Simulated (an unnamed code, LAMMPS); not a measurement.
## Electronic structure of glassy 72SiO2-17Al2O3-6BaO-6ZnO (mol %) (116 atoms)

What does DFT give for glassy 72SiO2-17Al2O3-6BaO-6ZnO (mol %) (116 atoms) as built?

Calculated with the unnamed code; Kohn-Sham DFT, PBE, PAW (set soft_2), plane waves.

## Step 1: The starting structure

The cell holds 116 atoms: 26 Si, 12 Al, 2 Ba, 2 Zn and 74 O. Cell: a = 11.345 Å, b = 11.345 Å, c = 11.345 Å, α = 90.0°, β = 90.0°, γ = 90.0°. 116 atoms (26 Si, 12 Al, 2 Ba, 2 Zn, 74 O) placed at random at 3.01 g/cm³, melted at 4000 K for 10 ps at fixed volume with the Morse and Coulomb pair potential with partial charges (Pedone, Malavasi, Menziani, Cormack and Segre, J. Phys. Chem. B 110, 11780 (2006)). Quenched from 4000 K to 300 K at 50 K/ps and fixed volume, held 5 ps.

What the set-up can't give: The quench rate of 50 K/ps far exceeds what a furnace or splat quench reaches, so expect more defects and frozen-in strain than in a real sample. The starting topology of bonds comes from the classical model, and needn't be the one that DFT or experiment would give. Sampling is at Γ alone, for a cell whose shortest periodic width is 11 Å. Spin–orbit coupling is left out, which matters for the levels of the heavy elements.

## Step 2: Making the structure

A classical potential supplies the starting structure, since it reaches far longer times than DFT.

This step: classical MD, Morse and Coulomb pair potential with partial charges (Pedone, Malavasi, Menziani, Cormack and Segre, J. Phys. Chem. B 110, 11780 (2006)) (LAMMPS 22 Jul 2025 - Update 4).

in.lmp

```
# melt-quench of Si26Al12Ba2Zn2O74
units metal
atom_style charge
boundary p p p
region box block 0 11.3450 0 11.3450 0 11.3450
create_box 5 box
mass 1 28.0850   # Si
mass 2 26.9815   # Al
mass 3 137.3270   # Ba
mass 4 65.3800   # Zn
mass 5 15.9990   # O
create_atoms 1 random 26 472057 NULL overlap 1.5 maxtry 2000
create_atoms 2 random 12 472064 NULL overlap 1.5 maxtry 2000
create_atoms 3 random 2 472071 NULL overlap 1.5 maxtry 2000
create_atoms 4 random 2 472078 NULL overlap 1.5 maxtry 2000
create_atoms 5 random 74 472085 NULL overlap 1.5 maxtry 2000
pair_style hybrid/overlay pedone 5.5 coul/long 8.0
pair_coeff * * coul/long
pair_coeff 1 5 pedone 0.340554 2.006700 2.100000 1   # Si-O
pair_coeff 2 5 pedone 0.361581 1.900442 2.164818 0.9   # Al-O
pair_coeff 3 5 pedone 0.065011 1.547596 3.393410 5   # Ba-O
pair_coeff 4 5 pedone 0.001221 3.150679 2.851850 1   # Zn-O
pair_coeff 5 5 pedone 0.042395 1.379316 3.618701 22   # O-O
set type 1 charge 2.4
set type 2 charge 1.8
set type 3 charge 1.2
set type 4 charge 1.2
set type 5 charge -1.2
kspace_style pppm 1.0e-4
neigh_modify delay 0 every 1 check yes
thermo_style custom step time temp pe press density
thermo_modify norm yes
timestep 0.002
thermo 100
# [... 15 lines left out ...]
fix md all nvt temp 4000 300 0.2
run 37000 post no
unfix md
thermo 1250
fix md all nvt temp 300 300 0.2
run 2500 post no
unfix md
write_dump all custom glass.dump id type xs ys zs modify sort id
```

Run with:

```
$ lmp -in in.lmp -log none -nocite
```

Numbers of over 12 decimals in the logs are rounded to 6 here.

Output:

```text
LAMMPS (22 Jul 2025 - Update 4)
Created orthogonal box = (0 0 0) to (11.345 11.345 11.345)
Created 26 atoms
Created 12 atoms
Created 2 atoms
Created 2 atoms
Created 74 atoms
PPPM initialization ...
  G vector (1/distance) = 0.37864757
  grid = 12 12 12
  estimated relative force accuracy = 7.5440887e-05
   Step          Time           Temp          PotEng         Press         Density
         0   0              0             -1.4626825      717808         3.0059837
        89   0.178          0             -15.815444     -9807.7669      3.0059837
Minimization stats:
  Stopping criterion = energy tolerance
  Energy initial, next-to-last, final =
     -1.46268247282994  -15.8142144169636  -15.8154443916647
  Force two-norm initial, final = 379.18663 2.3956415
  Iterations, force evaluations = 89 113
   Step          Time           Temp          PotEng         Press         Density
[... 7 lines left out ...]
      2499   4.998          3942.5508     -15.285773      12698.472      3.0059837
      3332   6.664          4146.3253     -15.175186      50023.56       3.0059837
      4165   8.33           3813.9086     -15.257298      1236.941       3.0059837
      4998   9.996          4263.2012     -15.260625      16057.356      3.0059837
      5831   11.662         4541.7479     -15.212177      81630.694      3.0059837
[... 1 line left out ...]
   Step          Time           Temp          PotEng         Press         Density
[... 12 lines left out ...]
   Step          Time           Temp          PotEng         Press         Density
     43000   86             312.56256     -15.927879     -38821.89       3.0059837
     43750   87.5           282.08898     -15.927682     -29914.679      3.0059837
     45000   90             267.46513     -15.920701     -37779.777      3.0059837
     45500   91             353.11086     -15.929408     -31089.922      3.0059837
```

## Step 3: Plane-wave single point

The electrons are solved once, with the atoms held.

input.yaml

```yaml
crystal:
  lattice:
    - [11.345, 0.0, 0.0]
    - [0.0, 11.345, 0.0]
    - [0.0, 0.0, 11.345]
  atoms:
    - { symbol: Si, position: [0.85718, 0.72912, 0.45615] }
    - { symbol: Si, position: [0.94593, 0.57723, 0.07401] }
    - { symbol: Si, position: [0.80771, 0.82468, 0.97454] }
    - { symbol: Si, position: [0.23466, 0.74172, 0.88151] }
    - { symbol: Si, position: [0.46086, 0.31915, 0.68483] }
    - { symbol: Si, position: [0.41911, 0.37985, 0.04023] }
    - { symbol: Si, position: [0.11438, 0.20483, 0.16572] }
    - { symbol: Si, position: [0.70188, 0.89753, 0.34766] }
    - { symbol: Si, position: [0.88295, 0.23795, 0.3599] }
    - { symbol: Si, position: [0.32569, 0.77455, 0.13576] }
    - { symbol: Si, position: [0.20546, 0.58939, 0.50665] }
    - { symbol: Si, position: [0.29439, 0.48601, 0.84475] }
    - { symbol: Si, position: [0.78494, 0.36949, 0.04213] }
    - { symbol: Si, position: [0.41479, 0.10144, 0.96977] }
    - { symbol: Si, position: [0.62534, 0.51142, 0.89172] }
    - { symbol: Si, position: [0.17639, 0.08593, 0.82353] }
    - { symbol: Si, position: [0.16369, 0.57447, 0.24906] }
    - { symbol: Si, position: [0.45665, 0.66439, 0.4598] }
    - { symbol: Si, position: [0.62743, 0.12937, 0.79816] }
    - { symbol: Si, position: [0.15907, 0.81678, 0.63662] }
    - { symbol: Si, position: [0.97849, 0.89827, 0.29024] }
    - { symbol: Si, position: [0.89132, 0.77456, 0.71567] }
    - { symbol: Si, position: [0.65826, 0.20234, 0.19885] }
    - { symbol: Si, position: [0.54193, 0.50053, 0.25587] }
    - { symbol: Si, position: [0.61946, 0.52313, 0.61454] }
    - { symbol: Si, position: [0.58667, 0.05728, 0.55075] }
    - { symbol: Al, position: [0.57817, 0.95279, 0.11338] }
    - { symbol: Al, position: [0.60363, 0.70217, 0.08018] }
    - { symbol: Al, position: [0.06958, 0.11831, 0.41398] }
    - { symbol: Al, position: [0.80444, 0.09817, 0.01387] }
    - { symbol: Al, position: [0.37661, 0.16222, 0.30812] }
    - { symbol: Al, position: [0.04508, 0.96028, 0.03472] }
    - { symbol: Al, position: [0.53203, 0.31626, 0.44272] }
    - { symbol: Al, position: [0.88889, 0.46425, 0.5332] }
    - { symbol: Al, position: [0.22926, 0.34196, 0.40795] }
    - { symbol: Al, position: [0.03293, 0.56656, 0.81104] }
    - { symbol: Al, position: [0.31893, 0.08713, 0.57035] }
    - { symbol: Al, position: [0.30682, 0.8934, 0.38829] }
    - { symbol: Ba, position: [0.51229, 0.80026, 0.75039] }
    - { symbol: Ba, position: [0.90522, 0.15813, 0.6983] }
    - { symbol: Zn, position: [0.12148, 0.3472, 0.64794] }
    - { symbol: Zn, position: [0.07372, 0.35385, 0.91857] }
    - { symbol: O, position: [0.77358, 0.21332, 0.27756] }
    - { symbol: O, position: [0.65289, 0.05353, 0.67712] }
    - { symbol: O, position: [0.62928, 0.64853, 0.94194] }
    - { symbol: O, position: [0.959, 0.80987, 0.39738] }
    - { symbol: O, position: [0.52646, 0.40445, 0.5819] }
    - { symbol: O, position: [0.33998, 0.61336, 0.52112] }
    - { symbol: O, position: [0.60859, 0.5832, 0.17002] }
    - { symbol: O, position: [0.46107, 0.01424, 0.59604] }
    - { symbol: O, position: [0.9062, 0.60448, 0.46885] }
    - { symbol: O, position: [0.61512, 0.91271, 0.24673] }
    - { symbol: O, position: [0.38359, 0.29688, 0.39458] }
    - { symbol: O, position: [0.33879, 0.05225, 0.4093] }
    - { symbol: O, position: [0.74136, 0.12452, 0.8727] }
    - { symbol: O, position: [0.05003, 0.59193, 0.16622] }
    - { symbol: O, position: [0.88626, 0.35585, 0.42127] }
    - { symbol: O, position: [0.24469, 0.81228, 0.75948] }
    - { symbol: O, position: [0.44847, 0.01841, 0.07275] }
    - { symbol: O, position: [0.87802, 0.95953, 0.9971] }
    - { symbol: O, position: [0.29817, 0.0909, 0.89559] }
    - { symbol: O, position: [0.73985, 0.76624, 0.38153] }
    - { symbol: O, position: [0.91853, 0.14145, 0.46263] }
    - { symbol: O, position: [0.18851, 0.44898, 0.51755] }
    - { symbol: O, position: [0.57258, 0.25109, 0.75202] }
    - { symbol: O, position: [0.18631, 0.43344, 0.29023] }
    - { symbol: O, position: [0.92409, 0.64352, 0.7425] }
    - { symbol: O, position: [0.37867, 0.2238, 0.63278] }
    - { symbol: O, position: [0.96418, 0.39045, 0.64957] }
    - { symbol: O, position: [0.15644, 0.46978, 0.79546] }
    - { symbol: O, position: [0.08488, 0.08445, 0.10177] }
    - { symbol: O, position: [0.85602, 0.47054, 0.11523] }
    - { symbol: O, position: [0.52585, 0.4453, 0.95319] }
    - { symbol: O, position: [0.68038, 0.85215, 0.03641] }
    - { symbol: O, position: [0.82855, 0.77995, 0.58763] }
    - { symbol: O, position: [0.52337, 0.06258, 0.8734] }
    - { symbol: O, position: [0.66758, 0.31945, 0.11059] }
    - { symbol: O, position: [0.59002, 0.18267, 0.49573] }
    [... 32 atom lines left out ...]
    - { symbol: O, position: [0.43842, 0.24071, 0.00623] }
    - { symbol: O, position: [0.47238, 0.57388, 0.3508] }
    - { symbol: O, position: [0.83715, 0.94421, 0.28844] }
    - { symbol: O, position: [0.26711, 0.80986, 0.99998] }
    - { symbol: O, position: [0.60341, 0.39948, 0.34504] }
    - { symbol: O, position: [0.4474, 0.42457, 0.16426] }
kpoints:
  mp_grid: { grid: [1, 1, 1] }
hamiltonian:
  xc: pbe
scf:
  occupations: { method: fixed }
output:
  forces: true
  stress: true
  populations: true
  dos:
    method: { smearing: { sigma: 0.15 } }
    de: 0.1
    projected: { site_lists: { Al: [Al], Ba: [Ba], O: [O], Si: [Si], Zn: [Zn] } }
  eigenvalues: true
  write_density: true
  write_potential: true
  volumetric_format: npy
```

Run with:

```
$ dft run input.yaml --threads 8 --pin off --max-ram 15872MiB --backend cpu --events-out ev --progress --plain --runs-dir out
```

Output:

```text
Engine: dft, x86_64-unknown-linux-gnu
Pseudopotentials: kind: paw
Pseudopotential: Si, paw, valence charge 4, recommended cutoff 420 eV (normal), Si.paw
Pseudopotential: Al, paw, valence charge 3, recommended cutoff 420 eV (normal), Al.paw
Pseudopotential: Ba, paw, valence charge 10, recommended cutoff 420 eV (normal), Ba.paw
Pseudopotential: Zn, paw, valence charge 12, recommended cutoff 420 eV (normal), Zn.paw
Pseudopotential: O, paw, valence charge 6, recommended cutoff 420 eV (normal), O.paw
[... 5 lines on functional and potentials left out ...]
Crystal: 116 atoms, lattice volume = 1460.204 Å³
Basis set: ecut = 420 eV, 28425 PW (Γ), exchange–correlation on 160×160×160 points (8 copies of the dense FFT grid, shifted against one another)
Bands: 430, of which v1, the nominal top of the filled ones, is band 314 counted from 1 (313 counted from 0)
Symmetry: 1 space group operations
Space group: P1 (ITA 1), of the structure as read, at distance tolerance 1.1e-4 Å
k-points: 1
[... 11 lines on functional and potentials left out ...]
Initial density: superposition of atomic densities (neutral atoms: chi_scale 0, normalization atom), corrected by the library's trained network
Initial wavefunctions: pseudopotential atomic-orbital guess
Functional: x = pbe(κ = 0.804, μ = 0.219515), c = pbe(β = 0.066725)
SCF iter   1: F=—  HF=-83626.524765 eV  |F-HF|=—  |Δ(HF+E_count)|=         —  Δρ=2.40e-3  dr2=1.35e-1  ethr=1.77e-3  ⟨swp⟩=4.0  Hψ=1673  notcnv=0  defer=114
preconditioner: auto → Resta (q_TF=auto, 2.370 Å⁻¹)  ε∞=3.4  [insulator: Δε(μ)=2.822 eV  Ē_g=15.552 eV  n_scr=340 (ndim 8)  ℏωp=24.3 eV  f_vac=0.083  ε∞_Penn≈3.4]
SCF iter   2: F=—  HF=-83626.522558 eV  |F-HF|=—  |Δ(HF+E_count)|=   2.21e-3  Δρ=1.29e-3  dr2=3.67e-2  ethr=2.15e-5  ⟨swp⟩=2.0  Hψ=698  notcnv=0  defer=114
SCF iter   3: F=—  HF=-83626.522807 eV  |F-HF|=—  |Δ(HF+E_count)|=   2.49e-4  Δρ=6.67e-4  dr2=8.91e-3  ethr=5.84e-6  ⟨swp⟩=2.0  Hψ=567  notcnv=0  defer=114
SCF iter   4: F=—  HF=-83626.521542 eV  |F-HF|=—  |Δ(HF+E_count)|=   1.26e-3  Δρ=2.13e-4  dr2=7.42e-4  ethr=1.42e-6  ⟨swp⟩=2.0  Hψ=571  notcnv=0  defer=114
SCF iter   5: F=—  HF=-83626.521628 eV  |F-HF|=—  |Δ(HF+E_count)|=   8.56e-5  Δρ=1.52e-4  dr2=2.83e-4  ethr=1.18e-7  ⟨swp⟩=2.0  Hψ=565  notcnv=0  defer=114
SCF iter   6: F=—  HF=-83626.521640 eV  |F-HF|=—  |Δ(HF+E_count)|=   1.22e-5  Δρ=4.04e-5  dr2=2.39e-5  ethr=4.51e-8  ⟨swp⟩=2.0  Hψ=565  notcnv=0  defer=109
SCF iter   7: F=—  HF=-83626.519542 eV  |F-HF|=—  |Δ(HF+E_count)|=   2.10e-3  Δρ=1.65e-5  dr2=3.84e-6  ethr=3.80e-9  ⟨swp⟩=2.0  Hψ=742  notcnv=0  defer=108
SCF iter   8: F=—  HF=-83626.519545 eV  |F-HF|=—  |Δ(HF+E_count)|=   2.05e-6  Δρ=8.06e-6  dr2=8.49e-7  ethr=6.11e-10  ⟨swp⟩=2.0  Hψ=621  notcnv=0  defer=108
SCF iter   9: F=-83626.519545 eV  HF=-83626.519545 eV  |F-HF|=5.33e-9  |Δ(HF+E_count)|=   4.38e-7  Δρ=2.60e-6  dr2=8.49e-8  ethr=1.59e-11  ⟨swp⟩=24.0  Hψ=4592  notcnv=0
SCF 1 converged in 9 iterations: F = -83626.519545 eV  dr2 = 8.49e-8
  greatest PAW one-centre occupation: 0.992 electrons in one spin orbital (limit 2), on the Zn atom at site 41 (counted from 0), in its partial waves of l = 2
SCF converged after 9 iterations
Free energy (F): -83626.519545 eV
Harris-Foulkes:  -83626.519545 eV  (|F-HF|=5.33e-9)
Internal energy: -83626.519545 eV  (E = F + TS)
E sigma→0 (E₀):  -83626.519545 eV
Fermi energy:    4.841922 eV
--- Per-component energies (eV) ---
  E_band       = -1953.588622
  E_kinetic    = 15284.333609
  E_local      = -41155.503516  (includes V_loc(G=0)·N_el)
  E_nonlocal   = 5658.447761
  E_hartree    = 15483.018510
  E_xc         = -8042.685594
  E_vxc        = -8986.177282  (∫ρ·V_xc dr)
  E_paw        = -44830.964496  (= ΣΔE_a)
  E_vpaw       = -3720.920913  (= ΣTr[D̂ρ^β])
  E_aug_tail   = 0.188494  (compensation charges beyond the density's cutoff)
  E_ewald      = -26023.354311
  E_smearing   = -0.000000  (= −TS)
  E_closure    = -0.000000  (closes the sum)
  Σ components = -83626.519545   (vs F -83626.519545, Δ=0.00e0)
--- Forces (eV/Å), atoms counted from 1 ---
  atom   1  Si     0.20852251     2.29118428    -0.46983624
  atom   2  Si    -1.68122076    -0.76744369    -1.46770684
  atom   3  Si     2.60455263    -0.39637556     0.70227927
  atom   4  Si     0.25149880    -1.34478266     0.14969648
  atom   5  Si     0.89773596    -0.12002265     1.37261163
  atom   6  Si     1.79654622    -0.05059141    -4.13833415
  atom   7  Si     1.74931582    -2.12276397     2.67063831
  atom   8  Si     5.12231168     0.77641316     0.02250557
  atom   9  Si     2.19294786    -2.22793157    -1.07039247
  atom  10  Si    -2.16194318    -1.12125556    -0.02231938
  atom  11  Si    -1.18789505     0.82273611    -1.20511153
  atom  12  Si     0.44747174     0.41807850    -0.72640008
  atom  13  Si    -1.10199648     0.95968089     0.86579805
  atom  14  Si     1.70655314     2.56850850    -1.76718973
[...]
atom 115  O      0.87619781     1.75396629    -2.07847305
  atom 116  O      0.20941477     1.01402603     3.36326211
  max |Σ_I F_I| component: 8.10e-5 eV/Å
--- Stress (GPa, compression-positive) ---
        4.041730       0.696389       1.052196
        0.696384       3.800498       0.654168
        1.052194       0.654164       5.183169
  P = ⅓ Tr σ = 4.3418 GPa (43.418 kbar)
--- Band table (eV) ---
  k-point 0: bands = ["-23.3007", "-22.1591", "-16.4878", "-16.2941", [... 414 levels ...], "14.2460", "14.2658", "14.3058", "14.3311", "14.3531", "14.3957", "14.4336", "14.5042", "14.5249", "14.5868", "14.6293", "14.6648"]
--- Löwdin populations: 116 sites ---
  site symbol       q [e]
     0     Si      2.2201
     1     Si      2.2034
     2     Si      2.2560
[...]
115      O      6.7668
  spilling = 0.011919 (of n_electrons = 628.000000)
```

It took 9.2 s on 8 threads of Intel Xeon Platinum 8488C (Sapphire Rapids), shared host; peak memory 2.3 GiB.

The column dr2 measures how far the density is from self-consistency, as an energy; F and HF (Harris–Foulkes) agree once it is small.

Read from the output:

| Quantity | Value |
| --- | --- |
| free energy | -83626.5195 eV |
| free energy per atom | -720.9183 eV/atom |
| SCF cycles | 9 |
| pressure | 4.342 GPa |
| r.m.s. force component | 1.331 eV/Å |
| longest force | 5.181 eV/Å |
| Fermi energy | 4.842 eV |
| gap (highest filled to lowest empty level) | 2.724 eV |
| spilling of the projection | 0.01192 |

Length of the force by element:

```
element  coordination  atoms  mean length of the force (eV/Å)  spread  least   most
     Al           all     12                             1.66   0.549  0.727   2.58
     Ba           all      2                            0.556  0.0135  0.542  0.570
      O           all     74                             1.94   0.980  0.193   5.03
     Si           all     26                             2.75   0.989  0.950   5.18
     Zn           all      2                             1.69   0.800  0.888   2.49
```

Löwdin charges by element (they lack the spilled electrons, 0.065 e an atom on average):

```
element  coordination  atoms  mean charge (e)  spread  least    most
     Al           all     12             1.36  0.0285   1.29    1.39
     Ba           all      2             1.88  0.0027   1.88    1.88
      O           all     74           -0.826  0.0513  -1.05  -0.750
     Si           all     26             1.75  0.0242   1.69    1.80
     Zn           all      2             1.49  0.0088   1.48    1.50
```

Density of states as counts of states in windows of 1 eV (from the Fermi level), total and the larger projections:

```
from (eV)  to (eV)  total   O p  Si p  Zn d
      -10       -9   12.9   8.7   0.7   0.0
       -9       -8   15.4  10.7   1.2   0.1
       -8       -7   25.9  18.8   2.8   0.4
       -7       -6   46.4  32.2   5.3   4.8
       -6       -5   55.5  35.7   4.4  10.6
       -5       -4   60.0  48.9   3.7   2.1
       -4       -3   70.6  63.0   2.3   0.8
       -3       -2   73.7  68.2   1.7   0.6
       -2       -1   76.9  72.9   1.1   0.5
       -1        0   20.2  19.4   0.2   0.1
        0        1    1.3   1.3   0.0   0.0
        1        2    0.0   0.0   0.0   0.0
        2        3    2.0   0.2   0.0   0.0
        3        4    6.2   0.6   0.4   0.0
        4        5   16.9   1.1   1.5   0.0
```

With fixed occupations the program's Fermi level is the highest filled level; weight inside the gap is the broadening of levels at its edges.

Between -26 and -10 eV lie 165 more states.

The levels nearest the highest filled one (over half full), pooled over k-points and spins:

```
level less the highest filled one (eV)  occupation
                                -0.776           2
                                -0.582           2
                                -0.532           2
                                -0.407           2
                                -0.278           2
                                     0           2
                                  2.72           0
                                  3.48           0
                                  3.73           0
                                  3.85           0
                                  4.03           0
                                  4.20           0
```

(Part 1 of 2 ends here.)

[Logs are printed without paths, hosts, clocks, repeated set-up lines and the standing remarks that a program may print on its own settings, such as how far it seeks lower states.]

[Hosts, paths, dates, database ids (printed as entryN), source tags and the programs' standing remarks are cut or masked in the printed files.]
